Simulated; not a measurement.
# Charge state −1 of V_Cl (site 1) in Na2MgCl4 (Pbam)

Wanted: the geometry of V_Cl (site 1) at charge −1 in Na2MgCl4 (Pbam), and the states that it brings. We take a cell of 42 host atoms with 1 Cl taken out.

Method: plane-wave PAW DFT, r2SCAN and PBEsol; relaxation and single points of a defect supercell at fixed charge in a uniform background.

## (1) The starting structure

The cell holds 41 atoms: 12 Na, 6 Mg and 23 Cl. Cell: a = 6.879 Å, b = 11.877 Å, c = 11.396 Å, α = 90.0°, β = 90.0°, γ = 90.0°. It derives from Na2MgCl4 (space group Pbam). Nearest the centre at fractional (0.263, 0.456, 0.500): Mg32 at 2.56 Å, Mg19 at 2.56 Å, Na16 at 2.88 Å, Na15 at 2.94 Å, Cl27 at 3.43 Å, Na17 at 3.43 Å, Cl24 at 3.51 Å, Cl37 at 3.51 Å. The cell carries charge −1.

Coordinates:

```xyz
41
Lattice="6.8795 0.0000 0.0000 0.0000 11.8765 0.0000 0.0000 0.0000 11.3961" Properties=species:S:1:pos:R:3 pbc="T T T"
Na    0.5769    8.0819    1.8994
Na    6.3026    3.7946    1.8994
Na    2.8628    2.1436    1.8994
Na    4.0166    9.7329    1.8994
Mg    3.4397    5.9383    0.0000
Mg    0.0000    0.0000    0.0000
Cl    0.8381    2.3209    0.0000
Cl    6.0414    9.5557    0.0000
Cl    4.2778    3.6174    0.0000
Cl    2.6017    8.2591    0.0000
Cl    1.6326   11.3494    1.8994
Cl    5.2469    0.5271    1.8994
Cl    5.0723    6.4654    1.8994
Cl    1.8071    5.4111    1.8994
Na    0.5769    8.0819    5.6981
Na    6.3026    3.7946    5.6981
Na    2.8628    2.1436    5.6981
Na    4.0166    9.7329    5.6981
Mg    3.4397    5.9383    3.7987
Mg    0.0000    0.0000    3.7987
Cl    0.8381    2.3209    3.7987
Cl    6.0414    9.5557    3.7987
Cl    4.2778    3.6174    3.7987
Cl    2.6017    8.2591    3.7987
Cl    1.6326   11.3494    5.6981
Cl    5.2469    0.5271    5.6981
Cl    5.0723    6.4654    5.6981
Na    0.5769    8.0819    9.4968
Na    6.3026    3.7946    9.4968
Na    2.8628    2.1436    9.4968
Na    4.0166    9.7329    9.4968
Mg    3.4397    5.9383    7.5974
Mg    0.0000    0.0000    7.5974
Cl    0.8381    2.3209    7.5974
Cl    6.0414    9.5557    7.5974
Cl    4.2778    3.6174    7.5974
Cl    2.6017    8.2591    7.5974
Cl    1.6326   11.3494    9.4968
Cl    5.2469    0.5271    9.4968
Cl    5.0723    6.4654    9.4968
Cl    1.8071    5.4111    9.4968
```

The host's dielectric constants go in as inputs: (2.69, 2.75, 2.76) for the electrons alone, (6.47, 9.04, 6.81) with the ions, computed on the host (DFPT, PBEsol).

The cell's shortest repeat is 6.9 Å.

## (2) Relaxing the atoms, r2SCAN

Random displacements of about 0.05 Å break the site symmetry at the start, so that the relaxation can reach a distorted minimum if there is one. Forces are taken at one point at (¼, ¼, ¼). The cell holds 1 electron more than the neutral one, with a uniform background that keeps it neutral on the whole.

Contents of qm1.relax/input.yaml:

```yaml
crystal:
  lattice:
    - [6.87947977, 0.0, 0.0]
    - [0.0, 11.87652844, 0.0]
    - [0.0, 0.0, 3.79870248]
  atoms:
    - { symbol: Na, position: [0.08385797, 0.68049227, 0.5] }
    - { symbol: Na, position: [0.91614203, 0.31950773, 0.5] }
    - { symbol: Na, position: [0.41614203, 0.18049227, 0.5] }
    - { symbol: Na, position: [0.58385797, 0.81950773, 0.5] }
    - { symbol: Mg, position: [0.5, 0.5, 0.0] }
    - { symbol: Mg, position: [0.0, 0.0, 0.0] }
    - { symbol: Cl, position: [0.12181999, 0.19541503, 0.0] }
    - { symbol: Cl, position: [0.87818001, 0.80458497, 0.0] }
    - { symbol: Cl, position: [0.62181999, 0.30458497, 0.0] }
    - { symbol: Cl, position: [0.37818001, 0.69541503, 0.0] }
    - { symbol: Cl, position: [0.23731355, 0.95561633, 0.5] }
    - { symbol: Cl, position: [0.76268645, 0.04438367, 0.5] }
    - { symbol: Cl, position: [0.73731355, 0.54438367, 0.5] }
    - { symbol: Cl, position: [0.26268645, 0.45561633, 0.5] }
  supercell: [1, 1, 3]
  defects: [{ vacancy: 27 }]
total_charge: -1
basis:
  ecutwfc: 500
  xc_grid: 2
hamiltonian:
  xc: r2scan
kpoints:
  mp_grid: { grid: [1, 1, 1], shift: [0.25, 0.25, 0.25] }
scf:
  occupations: { method: fixed }
  max_iter: 80
output:
  forces: true
  charged_corrections: { epsilon: [2.69, 2.75, 2.76], static_epsilon: [6.47, 9.04, 6.81] }
relax:
  f_tol: 0.02
  max_steps: 80
  random_displacement: { amplitude: 0.05, seed: 3133 }
checkpoint:
  write: "../qm1.relax.run"
  compress: false
  write_wavefunctions: true
  write_every: 100000
```

Started as:

```console
$ dft run input.yaml --threads 4 --pin off --max-ram 6594MiB --backend cpu --events-out ev --progress --plain --runs-dir out
```

Numbers of over 12 decimals in the logs are rounded to 6 here.

What it wrote:

```text
[... repeated set-up lines and file paths are left out, and long positions are rounded to six places ...]
Engine: dft, aarch64-unknown-linux-gnu
Pseudopotentials: kind: paw
Pseudopotential: Na, paw, valence charge 9, recommended cutoff 500 eV (meta_gga), Na.paw
Pseudopotential: Mg, paw, valence charge 10, recommended cutoff 500 eV (meta_gga), Mg.paw
Pseudopotential: Cl, paw, valence charge 7, recommended cutoff 500 eV (meta_gga), Cl.paw
Functional definition: r2SCAN
  parameter k0 = 0.174
  parameter k1 = 0.065
  parameter a1 = 4.9479
  exchange = r2scan_x(k0 = k0, k1 = k1, a1 = a1)
  correlation = r2scan_c
Crystal: 41 atoms, lattice volume = 931.111 Å³
Basis set: ecut = 500 eV, 23611 PW (Γ), exchange–correlation on 108×180×180 points (8 copies of the dense FFT grid, shifted against one another)
Bands: 206, of which v1, the nominal top of the filled ones, is band 165 counted from 1 (164 counted from 0)
Symmetry: 1 space group operations
k-points: 1
Non-local potential: Na, projectors of the file, l = 0: 3, l = 1: 2, l = 2: 1
Non-local potential: Mg, projectors of the file, l = 0: 3, l = 1: 2, l = 2: 1
Non-local potential: Cl, projectors of the file, l = 0: 2, l = 1: 2, l = 2: 2
PAW form: soft (Blöchl's): semilocal exchange-correlation on the pseudo side does not see the compensation charge
PAW frozen core: Na, regenerated for the run's functional (the file was generated under x = pbe(κ = 0.804, μ = 0.219515), c = pbe(β = 0.066725))
PAW frozen core: Mg, regenerated for the run's functional (the file was generated under x = pbe(κ = 0.804, μ = 0.219515), c = pbe(β = 0.066725))
PAW frozen core: Cl, regenerated for the run's functional (the file was generated under x = pbe(κ = 0.804, μ = 0.219515), c = pbe(β = 0.066725))
PAW one-centre angular grid: Na, 302 points (default); XC on 339 of its mesh's 2595 points in the sphere
PAW one-centre angular grid: Mg, 302 points (default); XC on 224 Gauss nodes
PAW one-centre angular grid: Cl, 302 points (default); XC on 160 Gauss nodes
Initial density: superposition of atomic densities (neutral atoms scaled as one to the charged cell's electrons: chi_scale 0, normalization atom), corrected by the library's trained network
Initial wavefunctions: pseudopotential atomic-orbital guess
Functional: x = r2scan, c = r2scan; τ floored in thin density (d = 2e-4 eV/Å³)
SCF iter   1: F=—  HF=-54420.697017 eV  |F-HF|=—  |Δ(HF+E_count)|=         —  Δρ=8.23e-3  dr2=4.28e0  dr2_τ=5.40e-2  ethr=1.77e-3  ⟨swp⟩=6.0  Hψ=602  notcnv=0  defer=39
preconditioner: auto → Resta (q_TF=auto, 2.295 Å⁻¹)  ε∞=3.0  [insulator: Δε(μ)=2.212 eV  Ē_g=10.188 eV  n_scr=192 (ndim 8)  ℏωp=14.4 eV  f_vac=0.080  ε∞_Penn≈3.0]
SCF iter   2: F=—  HF=-54420.425044 eV  |F-HF|=—  |Δ(HF+E_count)|=   2.72e-1  Δρ=5.03e-3  dr2=1.53e0  dr2_τ=5.17e-3  ethr=1.30e-3  ⟨swp⟩=3.0  Hψ=229  notcnv=0  defer=39
SCF iter   3: F=—  HF=-54419.985000 eV  |F-HF|=—  |Δ(HF+E_count)|=   4.40e-1  Δρ=1.60e-3  dr2=4.57e-2  dr2_τ=5.63e-3  ethr=4.64e-4  ⟨swp⟩=3.0  Hψ=264  notcnv=0  defer=39
SCF iter   4: F=—  HF=-54419.987316 eV  |F-HF|=—  |Δ(HF+E_count)|=   2.32e-3  Δρ=5.79e-4  dr2=8.12e-3  dr2_τ=2.68e-4  ethr=1.38e-5  ⟨swp⟩=3.0  Hψ=295  notcnv=0  defer=39
SCF iter   5: F=—  HF=-54419.987630 eV  |F-HF|=—  |Δ(HF+E_count)|=   3.13e-4  Δρ=2.33e-4  dr2=1.30e-3  dr2_τ=2.81e-5  ethr=2.46e-6  ⟨swp⟩=3.0  Hψ=288  notcnv=0  defer=39
SCF iter   6: F=—  HF=-54419.987740 eV  |F-HF|=—  |Δ(HF+E_count)|=   1.11e-4  Δρ=5.66e-5  dr2=8.68e-5  dr2_τ=1.21e-6  ethr=3.93e-7  ⟨swp⟩=2.0  Hψ=300  notcnv=0  defer=39
SCF iter   7: F=-54419.987766 eV  HF=-54419.987766 eV  |F-HF|=6.71e-7  |Δ(HF+E_count)|=   2.61e-5  Δρ=1.41e-5  dr2=4.51e-6  dr2_τ=6.52e-8  ethr=3.03e-9  ⟨swp⟩=6.0  Hψ=671  notcnv=0
SCF 1 converged in 7 iterations: F = -54419.987766 eV  dr2 = 4.51e-6
  greatest PAW one-centre occupation: 1.000 electrons in one spin orbital (limit 2), on the Na atom at site 14 (counted from 0), in its partial waves of l = 0
relax step   1: F+E_penalty+E_count = -54419.98776556 eV  Δ(F+E_penalty+E_count) = +0.000e0 eV  max|allowed force component| = 1.046e0 eV/Å  Δτ_max = 0.0000 Å  (7 SCF iters, dr2 threshold 1.00e-5 eV, accepted)
[... the SCF cycles and remarks between the steps are left out from here to the last step ...]
relax step   2: F+E_penalty+E_count = -54420.62677625 eV  Δ(F+E_penalty+E_count) = -6.390e-1 eV  max|allowed force component| = 7.229e-1 eV/Å  Δτ_max = 0.1985 Å  (6 SCF iters, dr2 threshold 6.84e-5 eV, accepted)
relax step   3: F+E_penalty+E_count = -54420.92534808 eV  Δ(F+E_penalty+E_count) = -2.986e-1 eV  max|allowed force component| = 2.216e-1 eV/Å  Δτ_max = 0.1989 Å  (6 SCF iters, dr2 threshold 3.27e-5 eV, accepted)
relax step   4: F+E_penalty+E_count = -54420.99499708 eV  Δ(F+E_penalty+E_count) = -6.965e-2 eV  max|allowed force component| = 2.560e-1 eV/Å  Δτ_max = 0.1664 Å  (6 SCF iters, dr2 threshold 4.62e-6 eV, accepted)
relax step   5: F+E_penalty+E_count = -54421.05765317 eV  Δ(F+E_penalty+E_count) = -6.266e-2 eV  max|allowed force component| = 1.105e-1 eV/Å  Δτ_max = 0.1076 Å  (5 SCF iters, dr2 threshold 6.16e-6 eV, accepted)
relax step   6: F+E_penalty+E_count = -54421.10135118 eV  Δ(F+E_penalty+E_count) = -4.370e-2 eV  max|allowed force component| = 5.684e-2 eV/Å  Δτ_max = 0.1261 Å  (6 SCF iters, dr2 threshold 2.27e-6 eV, accepted)
relax step   7: F+E_penalty+E_count = -54421.10151411 eV  Δ(F+E_penalty+E_count) = -1.629e-4 eV  max|allowed force component| = 9.030e-2 eV/Å  Δτ_max = 0.0708 Å  (6 SCF iters, dr2 threshold 6.02e-7 eV, accepted)
relax step   8: F+E_penalty+E_count = -54421.10535675 eV  Δ(F+E_penalty+E_count) = -3.843e-3 eV  max|allowed force component| = 8.063e-2 eV/Å  Δτ_max = 0.0689 Å  (6 SCF iters, dr2 threshold 2.16e-6 eV, accepted)
relax step   9: F+E_penalty+E_count = -54421.10965858 eV  Δ(F+E_penalty+E_count) = -4.302e-3 eV  max|allowed force component| = 1.182e-2 eV/Å  Δτ_max = 0.0243 Å  (5 SCF iters, dr2 threshold 5.18e-6 eV, accepted)
iter 1 solved again at ethr=1.17e-10 eV; its pass at ethr=3.10e-3 eV (dr2=3.86e-7 eV) is discarded
SCF iter   1: F=—  HF=-54421.109659 eV  |F-HF|=—  |Δ(HF+E_count)|=         —  Δρ=5.38e-6  dr2=3.85e-7  dr2_τ=4.28e-8  ethr=1.17e-10  ⟨swp⟩=1.0  Hψ=501  notcnv=0  defer=34
SCF iter   2: F=—  HF=-54421.109659 eV  |F-HF|=—  |Δ(HF+E_count)|=   9.50e-8  Δρ=3.14e-6  dr2=1.51e-7  dr2_τ=4.56e-9  ethr=1.17e-10  ⟨swp⟩=2.0  Hψ=245  notcnv=0  defer=34
SCF iter   3: F=-54421.109659 eV  HF=-54421.109659 eV  |F-HF|=3.29e-9  |Δ(HF+E_count)|=   6.62e-8  Δρ=6.59e-7  dr2=7.41e-9  dr2_τ=6.53e-10  ethr=3.03e-11  ⟨swp⟩=4.0  Hψ=646  notcnv=0
SCF 10 converged in 3 iterations: F = -54421.109659 eV  dr2 = 7.41e-9
relax step  10: F+E_penalty+E_count = -54421.10965867 eV  Δ(F+E_penalty+E_count) = -8.805e-8 eV  max|allowed force component| = 1.216e-2 eV/Å  Δτ_max = 0.0000 Å  (3 SCF iters, accepted)
NSCF: frozen V_eff on 1 k-points
the band table was solved once a step of the walk had ended and its energy, with any forces and stress, was formed, with the checks that follow a solve (990 applications of the Hamiltonian). They found nothing against the state; [...]
iter 1 solved again at ethr=2.27e-12 eV; its pass at ethr=3.10e-3 eV (dr2=7.48e-9 eV) is discarded
SCF iter   1: F=—  HF=-54421.109659 eV  |F-HF|=—  |Δ(HF+E_count)|=         —  Δρ=6.59e-7  dr2=7.42e-9  dr2_τ=6.54e-10  ethr=2.27e-12  ⟨swp⟩=2.0  Hψ=732  notcnv=0
SCF iter   2: F=-54421.109659 eV  HF=-54421.109659 eV  |F-HF|=1.35e-9  |Δ(HF+E_count)|=   2.66e-9  Δρ=4.33e-7  dr2=3.52e-9  dr2_τ=6.89e-11  ethr=2.25e-12  ⟨swp⟩=2.0  Hψ=375  notcnv=0
SCF 11 converged in 2 iterations: F = -54421.109659 eV  dr2 = 3.52e-9
NSCF: frozen V_eff on 1 k-points
the band table was solved once a step of the walk had ended and its energy, with any forces and stress, was formed, with the checks that follow a solve (705 applications of the Hamiltonian). They found nothing against the state; [...]
SCF converged after 2 iterations
Free energy (F): -54421.109659 eV
Harris-Foulkes:  -54421.109659 eV  (|F-HF|=1.35e-9)
Internal energy: -54421.109659 eV  (E = F + TS)
E sigma→0 (E₀):  -54421.109659 eV
Fermi energy:    4.891856 eV
--- Per-component energies (eV) ---
  E_band       = -5576.781004
  E_kinetic    = 5634.217483
  E_local      = -32043.266992  (includes V_loc(G=0)·N_el)
  E_nonlocal   = 2616.990049
  E_hartree    = 11401.103016
  E_xc         = -3022.276000
  E_vxc        = -4030.883220  (∫ρ·V_xc dr)
  E_paw        = -20325.892016  (= ΣΔE_a)
  E_vpaw       = -795.494202  (= ΣTr[D̂ρ^β])
  E_aug_tail   = 0.000776  (compensation charges beyond the density's cutoff)
  E_vtau       = 239.449469  (kinetic-family band-sum trace: ∫τ·v_τ [+ j·A + Jᵃ·Aᵃ] dr)
  E_ewald      = -18678.376163
  E_core_change = -3.609813  (= ΣΔE_core)
  E_smearing   = -0.000000  (= −TS)
  E_closure    = 0.000000  (closes the sum)
  E_deformation_potential = -9.988399  (in the stress; not in F)
  Σ components = -54421.109659   (vs F -54421.109659, Δ=0.00e0)
--- Forces (eV/Å), atoms counted from 1 ---
  atom   1  Na     0.01132097     0.00905597    -0.00314629
  atom   2  Na     0.00313774    -0.01215146     0.00367104
  [... 12 atoms left out ...]
  atom  15  Na     0.00751213     0.00583137     0.00359353
  atom  16  Na    -0.00185195    -0.00533547     0.00346472
  atom  17  Na    -0.00252559    -0.00787338     0.00140961
  [... 1 atom left out ...]
  atom  19  Mg     0.00171055     0.00430174     0.00482873
  [... 3 atoms left out ...]
  atom  23  Cl     0.00099805     0.00967336    -0.00639471
  atom  24  Cl    -0.00317053    -0.00957067    -0.00140512
  [... 2 atoms left out ...]
  atom  27  Cl    -0.00475966    -0.00940887    -0.00549905
  [... 4 atoms left out ...]
  atom  32  Mg    -0.00099100     0.00699194     0.00459493
  [... 3 atoms left out ...]
  atom  36  Cl    -0.00165496     0.00204706     0.00258714
  atom  37  Cl    -0.00339944    -0.00712692    -0.00175277
  [... 4 atoms left out ...]
  max |Σ_I F_I| component: 4.45e-3 eV/Å
--- Charged-cell corrections in eV (Makov–Payne, q = -1.000 e, ε = [6.470, 9.040, 6.810]) ---
  F (periodic)     = -54421.109659  (uncorrected; the corrections below are reported, never added to it)
  E_corr1          = +0.265172  (monopole, q²α_M/2ε̄L, of the cell on which ε is isotropic)
  F Makov-Payne    = -54420.844487  (F + E_corr1; no measured alignment; for a localised charge, not one spread in a band: unchecked)
  no potential alignment in this run, which stands beside a crystal: run the host's input off dft write-host-input, and read the two finished runs by dft place-levels (neither reads a slab, a wire or a sheet, whose cell leaves a vacuum)
--- Band table (eV) ---
  k-point 0: bands = ["-75.2093", "-75.2041", "-75.2030", "-74.9683", [... 198 left out ...] "11.4359", "11.5708", "11.6184", "11.6790"]
--- Relaxed structure (10 steps of the walk, 10 accepted, 0 SCFs on fresh bases) ---
  F+E_penalty+E_count = -54421.10965867 eV   max|allowed force component| = 1.216e-2 eV/Å
  atoms:
    - { symbol: Na, position: [0.081629, 0.673284, 0.165579] }
    - { symbol: Na, position: [0.915132, 0.329730, 0.167502] }
    [... 12 atoms left out ...]
    - { symbol: Na, position: [0.084525, 0.675405, 0.499684] }
    - { symbol: Na, position: [0.947325, 0.348168, 0.499487] }
    - { symbol: Na, position: [0.424911, 0.181495, 0.499605] }
    [... 1 atom left out ...]
    - { symbol: Mg, position: [0.431258, 0.483796, 0.369893] }
    [... 3 atoms left out ...]
    - { symbol: Cl, position: [0.626974, 0.305602, 0.335277] }
    - { symbol: Cl, position: [0.374172, 0.694067, 0.330996] }
    [... 2 atoms left out ...]
    - { symbol: Cl, position: [0.740131, 0.550334, 0.499901] }
    [... 4 atoms left out ...]
    - { symbol: Mg, position: [0.435310, 0.484636, 0.630787] }
    [... 3 atoms left out ...]
    - { symbol: Cl, position: [0.627469, 0.305266, 0.664012] }
    - { symbol: Cl, position: [0.373960, 0.694476, 0.668413] }
    [... 4 atoms left out ...]
```

Elapsed: 2.1 min, on 4 threads of Arm Neoverse V2, shared host; peak memory 1.8 GiB.

Relaxation path:

```tsv
step	energy less that of the first step (eV)	largest force component (eV/Å)
1	0.0000	1.0464
2	-0.6390	0.7229
3	-0.9376	0.2216
4	-1.0072	0.2560
5	-1.0699	0.1105
6	-1.1136	0.0568
7	-1.1137	0.0903
8	-1.1176	0.0806
9	-1.1219	0.0118
10	-1.1219	0.0122
```

The atoms that moved most (Å, from the sites as typed, ahead of the random displacement, the mean shift of all atoms taken out):

```tsv
atom	dx	dy	dz	length
Mg19	-0.473	-0.192	0.421	0.662
Mg32	-0.446	-0.182	-0.404	0.629
Na16	0.214	0.341	-0.001	0.402
Na18	0.048	-0.191	-0.001	0.197
Na4	0.036	-0.119	0.005	0.124
Na2	-0.007	0.122	0.014	0.123
Mg5	0.117	0.027	-0.001	0.120
Cl13	0.072	0.033	-0.089	0.120
```

The largest force component ends at 0.0122 eV/Å, within the tolerance of 0.02 eV/Å. The energy fell by 1.12 eV, counted from the randomly displaced start.

The atoms nearest to the centre after the run:

```tsv
atom	distance (Å)
Mg19	1.912
Mg32	1.937
Na16	2.517
Na15	2.884
Na17	3.442
Cl27	3.472
Cl37	3.510
Cl24	3.510
```

(Continued in part 2 of 2.)

[Logs are printed without paths, hosts, clocks, repeated set-up lines and the standing remarks that a program may print on its own settings, such as how far it seeks lower states.]

[Hosts, paths, dates, database ids (printed as entryN), source tags and the programs' standing remarks are cut or masked in the printed files.]

[A defect's name tells the site on which it was built; relaxed atoms can leave that site.]

[For some hosts the program warned that the k-mesh of the response run may be too coarse for force constants and the static dielectric constant; such warnings are not shown here.]
